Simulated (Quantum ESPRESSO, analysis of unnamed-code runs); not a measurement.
## Vibrations at H_P in BP (F-43m) from displaced atoms (Quantum ESPRESSO)

Aim: the highest vibrational modes at H_P in BP (F-43m), charge 0, from forces under small displacements. Model: a cell of 54 host atoms with 1 P taken out and 1 H put in.

Calculated with Quantum ESPRESSO 7.5; Quantum ESPRESSO plane-wave DFT, LDA, GBRV 1.5 LDA potentials; relaxation and finite-displacement force constants of a defect supercell.

## (1) Starting point

The cell holds 54 atoms: 27 B, 26 P and 1 H. Its edges and angles: a = 9.532 Å, b = 9.532 Å, c = 9.532 Å, α = 60.0°, β = 60.0°, γ = 60.0°. It derives from BP. Nearest the centre at fractional (0.250, 0.583, 0.583): H10 at 0.01 Å, B17 at 1.92 Å, B29 at 1.94 Å, B33 at 1.94 Å, B35 at 1.96 Å, P16 at 3.16 Å, P26 at 3.17 Å, P6 at 3.17 Å.

The host's cell was relaxed beforehand at this level; the supercell's shortest repeat is 9.5 Å, and it is sampled at the zone centre.

## (2) Relaxation

Harmonic modes want a structure without forces; the start is slightly displaced and has no symmetry.

pw.in reads:

```
&CONTROL
  calculation = 'relax'
  prefix = 'pwscf'
  outdir = './tmp'
  pseudo_dir = './pseudo'
  tprnfor = .true.
  disk_io = 'low'
  nstep = 90
  forc_conv_thr = 0.00047
  etot_conv_thr = 0.0001
/
&SYSTEM
  ibrav = 0
  nat = 54
  ntyp = 3
  ecutwfc = 45
  ecutrho = 360
  nbnd = 114
  occupations = 'smearing'
  smearing = 'fd'
  degauss = 0.00073499
  nosym = .true.
/
&ELECTRONS
  conv_thr = 5d-08
  electron_maxstep = 100
  mixing_beta = 0.5
/
&IONS
  ion_dynamics = 'bfgs'
/
ATOMIC_SPECIES
B     10.8100 b_lda_v1.4.uspp.F.UPF
P     30.9738 p_lda_v1.5.uspp.F.UPF
H      1.0080 h_lda_v1.4.uspp.F.UPF
CELL_PARAMETERS angstrom
   0.0000000000    6.7398091106    6.7398091106
   6.7398091106    0.0000000000    6.7398091106
   6.7398091106    6.7398091106    0.0000000000
ATOMIC_POSITIONS crystal
B      0.0000260143   -0.0006361307    0.0006388685
P      0.2493815936    0.2484114154    0.2496064992
B      0.0008767293   -0.0019721755    0.3354393633
P      0.2516326916    0.2491615898    0.5827908255
B     -0.0011852718    0.0011201695    0.6657811053
P      0.2472212119    0.2517603265    0.9164537946
B     -0.0013687888    0.3306031892   -0.0015011836
P      0.2491530647    0.5847839898    0.2480261288
B     -0.0031830743    0.3309151517    0.3361003774
H      0.2506715705    0.5829139413    0.5825538200
B      0.0000821946    0.3310733640    0.6655211929
P      0.2511820081    0.5803540903    0.9178457758
B      0.0003709057    0.6649969102    0.0015973768
P      0.2503182003    0.9164904180    0.2499276468
B      0.0029600462    0.6667307939    0.3305427435
P      0.2528107785    0.9141215204    0.5824351818
B      0.0037881043    0.6645750341    0.6673306541
P      0.2520592142    0.9158909226    0.9147732945
B      0.3342293250   -0.0010440315    0.0006238813
P      0.5834397304    0.2483898610    0.2530951534
B      0.3327333411    0.0008832386    0.3329021964
P      0.5837914661    0.2491052170    0.5815859172
B      0.3321347797   -0.0017470665    0.6704140061
P      0.5827203256    0.2461787135    0.9187194112
B      0.3351392798    0.3343249772   -0.0020224665
P      0.5817919026    0.5840544681    0.2508131904
B      0.3348308162    0.3308832457    0.3352265905
P      0.5839292319    0.5824686502    0.5835221508
B      0.3323003244    0.3343407003    0.6652202274
P      0.5858513544    0.5822688145    0.9167439590
B      0.3337257648    0.6655178275    0.0010951055
P      0.5828057106    0.9184926549    0.2505156056
B      0.3332769918    0.6629657710    0.3341612399
P      0.5842579787    0.9137391583    0.5817310496
B      0.3347231880    0.6634257436    0.6702727027
P      0.5848048448    0.9162923969    0.9156522986
B      0.6674155069    0.0008145489   -0.0012071551
P      0.9148497404    0.2516407017    0.2495163956
B      0.6657431253    0.0015018347    0.3319100324
P      0.9189175862    0.2481780523    0.5832458282
B      0.6657776081    0.0006250826    0.6662403430
P      0.9180344858    0.2494397107    0.9127808071
B      0.6680343750    0.3280795435    0.0005164886
P      0.9157505675    0.5859831413    0.2490343759
B      0.6662008107    0.3365792727    0.3303788367
P      0.9146843090    0.5847060678    0.5851692368
B      0.6669819220    0.3354630733    0.6641811296
P      0.9163310545    0.5819033990    0.9168883503
B      0.6673403696    0.6687906749   -0.0035173855
P      0.9179278305    0.9154351578    0.2508885743
B      0.6664524401    0.6656340529    0.3328204949
P      0.9159064660    0.9167593669    0.5832583468
B      0.6691435020    0.6678710726    0.6623941293
P      0.9166159966    0.9174680843    0.9143713643
K_POINTS gamma
```

Run with:

```sh
> OMP_NUM_THREADS=1 mpirun -n 4 pw.x -in pw.in > pw.out
```

What it wrote:

```text
[shortened: banners, details of potentials and solvers, and blank lines are left out]
     gamma-point specific algorithms are used
     bravais-lattice index     =            0
     lattice parameter (alat)  =      18.0120  a.u.
     unit-cell volume          =    4132.0863 (a.u.)^3
     number of atoms/cell      =           54
     number of atomic types    =            3
     number of electrons       =       212.00
     number of Kohn-Sham states=          114
     kinetic-energy cutoff     =      45.0000  Ry
     charge density cutoff     =     360.0000  Ry
     scf convergence threshold =      5.0E-08
     mixing beta               =       0.5000
     number of iterations used =            8  plain     mixing
     energy convergence thresh.=      1.0E-04
     force convergence thresh. =      4.7E-04
     Exchange-correlation=  SLA  PZ   NOGX NOGC
                           (   1   1   0   0   0   0   0)
     nstep                     =           90
     crystal axes: (cart. coord. in units of alat)
               a(1) = (   0.000000   0.707107   0.707107 )
               a(2) = (   0.707107   0.000000   0.707107 )
               a(3) = (   0.707107   0.707107   0.000000 )
     PseudoPot. # 1 for B  read from file:
     b_lda_v1.4.uspp.F.UPF
     Pseudo is Ultrasoft + core correction, Zval =  3.0
     PseudoPot. # 2 for P  read from file:
     p_lda_v1.5.uspp.F.UPF
     Pseudo is Ultrasoft + core correction, Zval =  5.0
[...]
PseudoPot. # 3 for H  read from file:
     h_lda_v1.4.uspp.F.UPF
     Pseudo is Ultrasoft, Zval =  1.0
     atomic species   valence    mass     pseudopotential
     B                 3.00    10.81000     B ( 1.00)
     P                 5.00    30.97380     P ( 1.00)
     H                 1.00     1.00800     H ( 1.00)
     No symmetry found
     site n.     atom                  positions (alat units)
         1        B      tau(   1) = (   0.0000019   0.0004701  -0.0004314  )
         2        P      tau(   2) = (   0.3521518   0.3528379   0.3519928  )
         3        B      tau(   3) = (   0.2357969   0.2378114  -0.0007746  )
         4        P      tau(   4) = (   0.5882792   0.5900265   0.3541150  )
[...]
number of k points=     1  Fermi-Dirac smearing, width (Ry)=  0.0007
                       cart. coord. in units 2pi/alat
        k(    1) = (   0.0000000   0.0000000   0.0000000), wk =   2.0000000
     Dense  grid:   238377 G-vectors     FFT dimensions: ( 120, 120, 120)
     Smooth grid:    84308 G-vectors     FFT dimensions: (  80,  80,  80)
     starting charge     211.9898, renormalised to     212.0000
     Self-consistent Calculation
     iteration #  1     ecut=    45.00 Ry     beta= 0.50
     total energy              =    -577.62324119 Ry
     estimated scf accuracy    <       4.71414759 Ry
     iteration #  2     ecut=    45.00 Ry     beta= 0.50
     total energy              =    -577.84842493 Ry
     estimated scf accuracy    <       1.09415742 Ry
     iteration #  3     ecut=    45.00 Ry     beta= 0.50
     total energy              =    -578.05756258 Ry
     estimated scf accuracy    <       1.52917230 Ry
[...]
estimated scf accuracy    <       0.02589337 Ry
     iteration # 10     ecut=    45.00 Ry     beta= 0.50
     total energy              =    -578.18487754 Ry
     estimated scf accuracy    <       0.04935431 Ry
[... 350 further cycles ...]
     iteration #  7     ecut=    45.00 Ry     beta= 0.50
     total energy              =    -578.43724681 Ry
     estimated scf accuracy    <          1.9E-09 Ry
     iteration #  8     ecut=    45.00 Ry     beta= 0.50
     End of self-consistent calculation
          k = 0.0000 0.0000 0.0000 ( 10498 PWs)   bands (ev):
    -6.4981  -4.6183  -4.6180  -4.6117  -4.6047  -4.5758  -4.5751  -4.5457
    -4.3093  -3.9189  -3.9182  -3.8959  -3.8957  -3.8586  -3.2150  -2.0761
    -2.0397  -2.0387  -2.0075  -2.0064  -1.9954  -1.9766  -1.9761  -1.9567
    -1.9461  -1.9449   0.6874   1.1802   1.1809   1.1944   1.1952   1.2106
[...]
the Fermi energy is     9.9929 ev
!    total energy              =    -578.43724681 Ry
     estimated scf accuracy    <          1.5E-10 Ry
     smearing contrib. (-TS)   =       0.00000000 Ry
     internal energy E=F+TS    =    -578.43724681 Ry
     The total energy is F=E-TS. E is the sum of the following terms:
     one-electron contribution =     167.31196959 Ry
     hartree contribution      =      40.12670979 Ry
     xc contribution           =    -238.63666483 Ry
     ewald contribution        =    -547.23926137 Ry
     convergence has been achieved in   8 iterations
     Forces acting on atoms (cartesian axes, Ry/au):
     atom    1 type  1   force =    -0.00019009    0.00010145   -0.00007322
     atom    2 type  2   force =     0.00021919   -0.00003359    0.00004183
     atom    3 type  1   force =    -0.00036254   -0.00015428   -0.00026272
     atom    4 type  2   force =    -0.00006114    0.00017203   -0.00008348
[...]
Total force =     0.002048     Total SCF correction =     0.000024
     Energy error            =      1.1E-05 Ry
     Gradient error          =      6.1E-04 Ry/Bohr
     number of scf cycles    =  34
     number of bfgs steps    =  32
     energy             old  =    -578.4372361604 Ry
     energy             new  =    -578.4372468147 Ry
     CASE: energy            _new < energy            _old
     new trust radius        =       0.0035695657 bohr
     new conv_thr            =       0.0000000005 Ry
ATOMIC_POSITIONS (crystal)
B               -0.0000435661       -0.0003673133       -0.0002041124
P                0.2518478599        0.2489703263        0.2491415601
B                0.0015142424       -0.0008214667        0.3324545396
P                0.2501846641        0.2513349691        0.5814723511
[...]
Self-consistent Calculation
     iteration #  1     ecut=    45.00 Ry     beta= 0.50
     total energy              =    -578.43725248 Ry
     estimated scf accuracy    <       0.00000358 Ry
     iteration #  2     ecut=    45.00 Ry     beta= 0.50
     total energy              =    -578.43725284 Ry
     estimated scf accuracy    <       0.00000117 Ry
     iteration #  3     ecut=    45.00 Ry     beta= 0.50
     total energy              =    -578.43725302 Ry
     estimated scf accuracy    <       0.00000043 Ry
[...]
estimated scf accuracy    <       0.00000002 Ry
     iteration #  6     ecut=    45.00 Ry     beta= 0.50
     total energy              =    -578.43725313 Ry
     estimated scf accuracy    <          4.2E-09 Ry
     iteration #  7     ecut=    45.00 Ry     beta= 0.50
     total energy              =    -578.43725313 Ry
     estimated scf accuracy    <          5.9E-10 Ry
     iteration #  8     ecut=    45.00 Ry     beta= 0.50
     End of self-consistent calculation
          k = 0.0000 0.0000 0.0000 ( 10498 PWs)   bands (ev):
    -6.4980  -4.6180  -4.6178  -4.6115  -4.6045  -4.5756  -4.5752  -4.5457
    -4.3102  -3.9186  -3.9183  -3.8956  -3.8953  -3.8586  -3.2152  -2.0759
    -2.0395  -2.0385  -2.0072  -2.0064  -1.9953  -1.9769  -1.9765  -1.9575
    -1.9457  -1.9447   0.6874   1.1801   1.1806   1.1947   1.1954   1.2110
[...]
the Fermi energy is     9.9927 ev
!    total energy              =    -578.43725313 Ry
     estimated scf accuracy    <          8.0E-11 Ry
     smearing contrib. (-TS)   =       0.00000000 Ry
     internal energy E=F+TS    =    -578.43725313 Ry
     The total energy is F=E-TS. E is the sum of the following terms:
     one-electron contribution =     167.31842130 Ry
     hartree contribution      =      40.12353528 Ry
     xc contribution           =    -238.63658729 Ry
     ewald contribution        =    -547.24262241 Ry
     convergence has been achieved in   8 iterations
     Forces acting on atoms (cartesian axes, Ry/au):
     atom    1 type  1   force =    -0.00012467    0.00011169    0.00002494
     atom    2 type  2   force =     0.00009749   -0.00004440   -0.00004965
     atom    3 type  1   force =    -0.00020738   -0.00017309   -0.00020948
     atom    4 type  2   force =     0.00003013    0.00008897   -0.00003812
[...]
Total force =     0.001734     Total SCF correction =     0.000020
     Energy error            =      6.3E-06 Ry
     Gradient error          =      4.7E-04 Ry/Bohr
     bfgs converged in  35 scf cycles and  33 bfgs steps
     (criteria: energy <  1.0E-04 Ry, force <  4.7E-04 Ry/Bohr)
     End of BFGS Geometry Optimization
     Final energy             =    -578.4372531297 Ry
Begin final coordinates
ATOMIC_POSITIONS (crystal)
B               -0.0000435661       -0.0003673133       -0.0002041124
P                0.2518478599        0.2489703263        0.2491415601
B                0.0015142424       -0.0008214667        0.3324545396
P                0.2501846641        0.2513349691        0.5814723511
[...]
End final coordinates
   JOB DONE.
```

It took 14 min on 4 MPI ranks of Arm Neoverse V1, shared host; peak memory 1.6 GiB.

Relaxation path (22 of 35):

| step | energy less that of the first step (eV) |
| --- | --- |
| 0 | 0.0000 |
| 2 | -0.8740 |
| 3 | -0.9918 |
| 5 | -1.2185 |
| 6 | -1.3141 |
| 8 | -1.6008 |
| 10 | -2.0567 |
| 11 | -2.2483 |
| 13 | -2.8083 |
| 15 | -3.1651 |
| 16 | -3.1064 |
| 18 | -3.2772 |
| 19 | -3.3269 |
| 21 | -3.3898 |
| 23 | -3.4076 |
| 24 | -3.4103 |
| 26 | -3.4163 |
| 28 | -3.4191 |
| 29 | -3.4195 |
| 31 | -3.4203 |
| 32 | -3.4206 |
| 34 | -3.4208 |

The atoms that moved most (Å):

| atom | dx | dy | dz | length |
| --- | --- | --- | --- | --- |
| H10 | 0.485 | -0.483 | -0.498 | 0.846 |
| B29 | -0.173 | 0.187 | -0.160 | 0.301 |
| B33 | -0.154 | -0.163 | 0.192 | 0.295 |
| B35 | 0.150 | 0.134 | 0.178 | 0.269 |
| B17 | 0.049 | -0.075 | -0.062 | 0.109 |
| B41 | -0.030 | 0.031 | 0.025 | 0.049 |
| P46 | -0.046 | 0.007 | 0.008 | 0.048 |
| B49 | -0.017 | 0.044 | -0.001 | 0.047 |

From the first step to the last the energy fell by 3.421 eV, and the largest move was 0.85 Å (H10).

## (3) Displaced atoms

Forces at +u and −u give one row of force constants by a central difference; the threshold is tighter, since small differences of forces are read.

5 atoms, the light atom and those nearest to it (H10, B17, P46, P48 and P52) are moved by ±0.015 Å along x, y and z, one at a time: 30 runs. The first:

pw.in reads:

```
&CONTROL
  calculation = 'scf'
  prefix = 'pwscf'
  outdir = './tmp'
  pseudo_dir = './pseudo'
  tprnfor = .true.
  disk_io = 'low'
/
&SYSTEM
  ibrav = 0
  nat = 54
  ntyp = 3
  ecutwfc = 45
  ecutrho = 360
  nbnd = 114
  occupations = 'smearing'
  smearing = 'fd'
  degauss = 0.00073499
  nosym = .true.
/
&ELECTRONS
  conv_thr = 1d-09
  electron_maxstep = 100
  mixing_beta = 0.5
  startingpot = 'file'
  startingwfc = 'file'
/
ATOMIC_SPECIES
B     10.8100 b_lda_v1.4.uspp.F.UPF
P     30.9738 p_lda_v1.5.uspp.F.UPF
H      1.0080 h_lda_v1.4.uspp.F.UPF
CELL_PARAMETERS angstrom
   0.0000000000    6.7398091106    6.7398091106
   6.7398091106    0.0000000000    6.7398091106
   6.7398091106    6.7398091106    0.0000000000
ATOMIC_POSITIONS crystal
B     -0.0000435661   -0.0003673133   -0.0002041124
P      0.2518478599    0.2489703263    0.2491415601
[... 7 atom lines left out ...]
H      0.1408623294    0.6188908600    0.6207719031
[... 6 atom lines left out ...]
B     -0.0100360171    0.6691831162    0.6699659716
[... 11 atom lines left out ...]
B      0.3470511824    0.2957919424    0.6781427855
[... 3 atom lines left out ...]
B      0.3468235479    0.6778373784    0.2964371035
[... 1 atom line left out ...]
B      0.3467902170    0.6778248396    0.6780648495
[... 16 atom lines left out ...]
P      0.9195881716    0.9161464097    0.5817050987
[... 1 atom line left out ...]
P      0.9180048071    0.9160575311    0.9160063060
K_POINTS gamma
```

What it wrote:

```text
[shortened: banners, details of potentials and solvers, and blank lines are left out]
[banner, memory and clock lines left out]
     gamma-point specific algorithms are used
     bravais-lattice index     =            0
     lattice parameter (alat)  =      18.0120  a.u.
     unit-cell volume          =    4132.0863 (a.u.)^3
     number of atoms/cell      =           54
     number of atomic types    =            3
     number of electrons       =       212.00
     number of Kohn-Sham states=          114
     kinetic-energy cutoff     =      45.0000  Ry
     charge density cutoff     =     360.0000  Ry
     scf convergence threshold =      1.0E-09
     mixing beta               =       0.5000
     number of iterations used =            8  plain     mixing
     Exchange-correlation=  SLA  PZ   NOGX NOGC
                           (   1   1   0   0   0   0   0)
     crystal axes: (cart. coord. in units of alat)
               a(1) = (   0.000000   0.707107   0.707107 )
[...]
The initial density is read from file :
     ./tmp/pwscf.save/charge-density
     Self-consistent Calculation
     iteration #  1     ecut=    45.00 Ry     beta= 0.50
     total energy              =    -578.43701696 Ry
     estimated scf accuracy    <       0.00065213 Ry
     iteration #  2     ecut=    45.00 Ry     beta= 0.50
[...]
total energy              =    -578.43717524 Ry
     estimated scf accuracy    <          1.9E-09 Ry
     iteration # 10     ecut=    45.00 Ry     beta= 0.50
[...]
k = 0.0000 0.0000 0.0000 ( 10498 PWs)   bands (ev):
    -6.4983  -4.6182  -4.6179  -4.6117  -4.6049  -4.5758  -4.5755  -4.5462
[...]
the Fermi energy is     9.9933 ev
!    total energy              =    -578.43717524 Ry
     estimated scf accuracy    <          2.3E-10 Ry
[...]
convergence has been achieved in  10 iterations
     Forces acting on atoms (cartesian axes, Ry/au):
     atom    1 type  1   force =    -0.00018190    0.00013233    0.00004532
[...]
Total force =     0.011421     Total SCF correction =     0.000031
```

Wall time 21 s (4 MPI ranks); peak memory 1.4 GiB; 83 s of CPU time.

Force on H10 when it is itself moved (eV/Å):

| move | Fx | Fy | Fz |
| --- | --- | --- | --- |
| −x | 0.1518 | -0.1092 | -0.0956 |
| +x | -0.1453 | 0.1075 | 0.1191 |
| −y | -0.1071 | 0.1457 | 0.1191 |
| +y | 0.1096 | -0.1515 | -0.0956 |
| −z | -0.1061 | 0.1064 | 0.1562 |
| +z | 0.1087 | -0.1083 | -0.1368 |

The 30 runs took 12 min together.

## (4) The modes

The force constants among the moved atoms are symmetrised, corrected on the diagonal by the sum over all atoms, weighted by the masses and diagonalised.

Frequencies (cm⁻¹): 313, 313, 360, 428, 429, 432, 462, 464, 464, 577, 730, 731, 923, 924, 2659.

The highest, neighbours within 1.3 cm⁻¹ together:

| mode (cm⁻¹) | modes | mostly on | share |
| --- | --- | --- | --- |
| 2659 | 1 | H10 | 0.92 |
| 924 | 2 | H10 | 0.66 |
| 731 | 1 | B17 | 0.50 |
| 730 | 1 | B17 | 0.50 |
| 577 | 1 | B17 | 0.56 |
| 464 | 2 | 3 P atoms | 1.00 |
| 462 | 1 | 3 P atoms | 0.99 |
| 432 | 1 | 3 P atoms | 1.00 |

With one mass changed (modes that lie mostly on that atom and can be followed):

| atom | new mass (u) | mode (cm⁻¹) | with the new mass (cm⁻¹) | old over new |
| --- | --- | --- | --- | --- |
| H10 | 2.014 | 2659 | 1956 | 1.359 |

## (5) What came out

- atoms displaced: 5
- highest modes: 2659, 924 (2 modes), 731, 730 cm⁻¹
- highest mode lies on: H10, share 0.92

**Reading.** The highest mode lies at 2659 cm⁻¹, with a share of 0.92 on H10. In the relaxed cell the nearest neighbours of H10 are B17 at 1.18 Å, P46 at 2.53 Å and P48 at 2.53 Å. Whether the electrons beyond those of H⁺ bind to the hydrogen or fill the cell's lowest conduction state wasn't tested here. A mass of 2.01 u on H10 moves the 2659 cm⁻¹ mode to 1956 cm⁻¹, a ratio of 1.359 against 1.414 for the atom alone on a fixed wall. The host's spectrum isn't part of this session; modes inside it are discrete here only because the other atoms are held. The runs told in this session's steps took 25 min of wall time together, on 4 MPI ranks. Limits: harmonic modes at zero temperature, one cell at the zone centre, and LDA's own bond lengths, which move frequencies by a few per cent; hydrogen in a bridge or a short hydrogen bond is strongly anharmonic, and modes on the outer displaced atoms depend on the cut.

[Logs are printed without paths, hosts, clocks, repeated set-up lines and the standing remarks that a program may print on its own settings, such as how far it seeks lower states.]

[Hosts, paths, dates, database ids (printed as entryN), source tags and the programs' standing remarks are cut or masked in the printed files.]
